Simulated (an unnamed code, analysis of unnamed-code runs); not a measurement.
# Calculated records

## Spin states of V_K in K2TiF6 (P-3m1)

The cell holds 53 atoms: 11 K, 6 Ti and 36 F. Its edges and angles: a = 9.876 Å, b = 9.876 Å, c = 9.207 Å, α = 90.0°, β = 90.0°, γ = 120.0°. It derives from K2TiF6 (space group P-3m1). Nearest the centre at fractional (0.667, 0.667, 0.650): F41 at 2.86 Å, F44 at 2.86 Å, F37 at 2.86 Å, F51 at 2.96 Å, F50 at 2.96 Å, F46 at 2.96 Å, F49 at 2.96 Å, F47 at 2.96 Å.

* method: plane-wave PAW DFT, r2SCAN; single point of a defect supercell from a chosen pattern of moments, total moment held; PAW set soft_1 (and 1 further level or step)
* program: the unnamed code and analysis of the unnamed code runs 0.2.0
* settings of one run: cutoff 500 eV, 1×1×1 k-mesh, smearing width 0.01 eV, host energy dense -1162.48 eV/atom, host miss at planned k 0.0006507 eV/atom, planned k 1x1x1 Gamma-centred, pattern (0, 0, 1, 0), neighbours (40, 43, 36, 50), PAW set soft 1, cell from the host's, relaxed in a run of its own
* cost: 6 runs, 18 min in all on 4 threads of Arm Neoverse V1, shared host (the runs of this entry)
* notes: The run is spin-polarised, with a total moment of 1.00 μB a cell (absolute 1.21). One k-point samples the zone, so gaps and level spacings can miss the band edges. The program’s warnings: locked moment state unchecked and stability check not made. Keep in mind: sampling at the zone centre alone can move energies of charged and open-shell states by tenths of an eV or more in cells of this size; r2SCAN makes the gap too small and tends to spread out bound carriers.
* lowest total moment (r2SCAN): 1 μB
* next total moment (r2SCAN): 3 μB, 5.514 eV higher

Under r2SCAN the 6 starts end in 2 distinct energies; a total of 1 μB lies lowest, 5.514 eV under 3 μB. In the lowest state the spheres of these neighbours hold 0.09 of the 1 μB, so most of the spin lies outside them or farther off.

[Hosts, paths, dates, database ids (printed as entryN), source tags and the programs' standing remarks are cut or masked in the printed files.]
